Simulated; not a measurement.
Entries from a set of simulations; values are calculated unless marked as measured.

**Mn2P (P-62m): relaxation for a chemical potential**

The structure is hexagonal, space group P-62m (No. 189). The conventional cell has a = 6.112 Å, b = 6.112 Å, c = 3.341 Å, α = 90.00°, β = 90.00°, γ = 120.00°. Mn has 5 P at 2.46 to 2.50 Å and 6 Mn at 2.67 to 2.73 Å nearest. Nearest to Mn lie 4 P at 2.30 Å and 8 Mn at 2.67 to 2.73 Å. Nearest to P lie 9 Mn at 2.30 to 2.50 Å. Nearest to P lie 9 Mn at 2.30 to 2.46 Å. Farther neighbours are not listed.

```
Mn P
1.0
     6.11241    0.00000    0.00000
    -3.05621    5.29350    0.00000
     0.00000    0.00000    3.34112
Mn P
6 3
Direct
  0.59835 0.00000 0.50000
  0.40165 0.40165 0.50000
  0.00000 0.59835 0.50000
  0.00000 0.25802 0.00000
  0.74198 0.74198 0.00000
  0.25802 0.00000 0.00000
  0.66667 0.33333 0.00000
  0.33333 0.66667 0.00000
  0.00000 0.00000 0.50000
```

```yaml
method: plane-wave PAW DFT, r2SCAN; relaxation of a reference phase for chemical potentials; PAW set soft_1
program: unnamed code
settings: cutoff 500 eV, 8×8×12 k-mesh, smearing width 0.05 eV, PAW set soft 1, starting moments 4 4 4 4 4 4 0 0 0 μB
cost: 1 run, 8.1 min in all on 4 threads of Arm Neoverse V2, shared host (the runs of this entry)
notes: The run is spin-polarised, with a total moment of 15.45 μB a cell (absolute 16.99).
formation_energy_from_mn_gamma_mn_layered_antiferromagnet_and_p_black_phosphorus: -0.544 eV/atom
volume_per_atom_start_and_end: 11.51 and 12.01 Å³
cell_vectors_at_the_end_lengths: 6.112, 6.112, 3.341 Å
total_moment_per_atom: 1.72 μB
```

The cell grew by 4.4 % in volume. First to last step the energy falls by 0.155 eV, across changes of basis; the largest move, 0.024 Å, is that of Mn1 and 2 other atoms alike.

[Logs are printed without paths, hosts, clocks, repeated set-up lines and the standing remarks that a program may print on its own settings, such as how far it seeks lower states.]

[Hosts, paths, dates, database ids (printed as entryN), source tags and the programs' standing remarks are cut or masked in the printed files.]
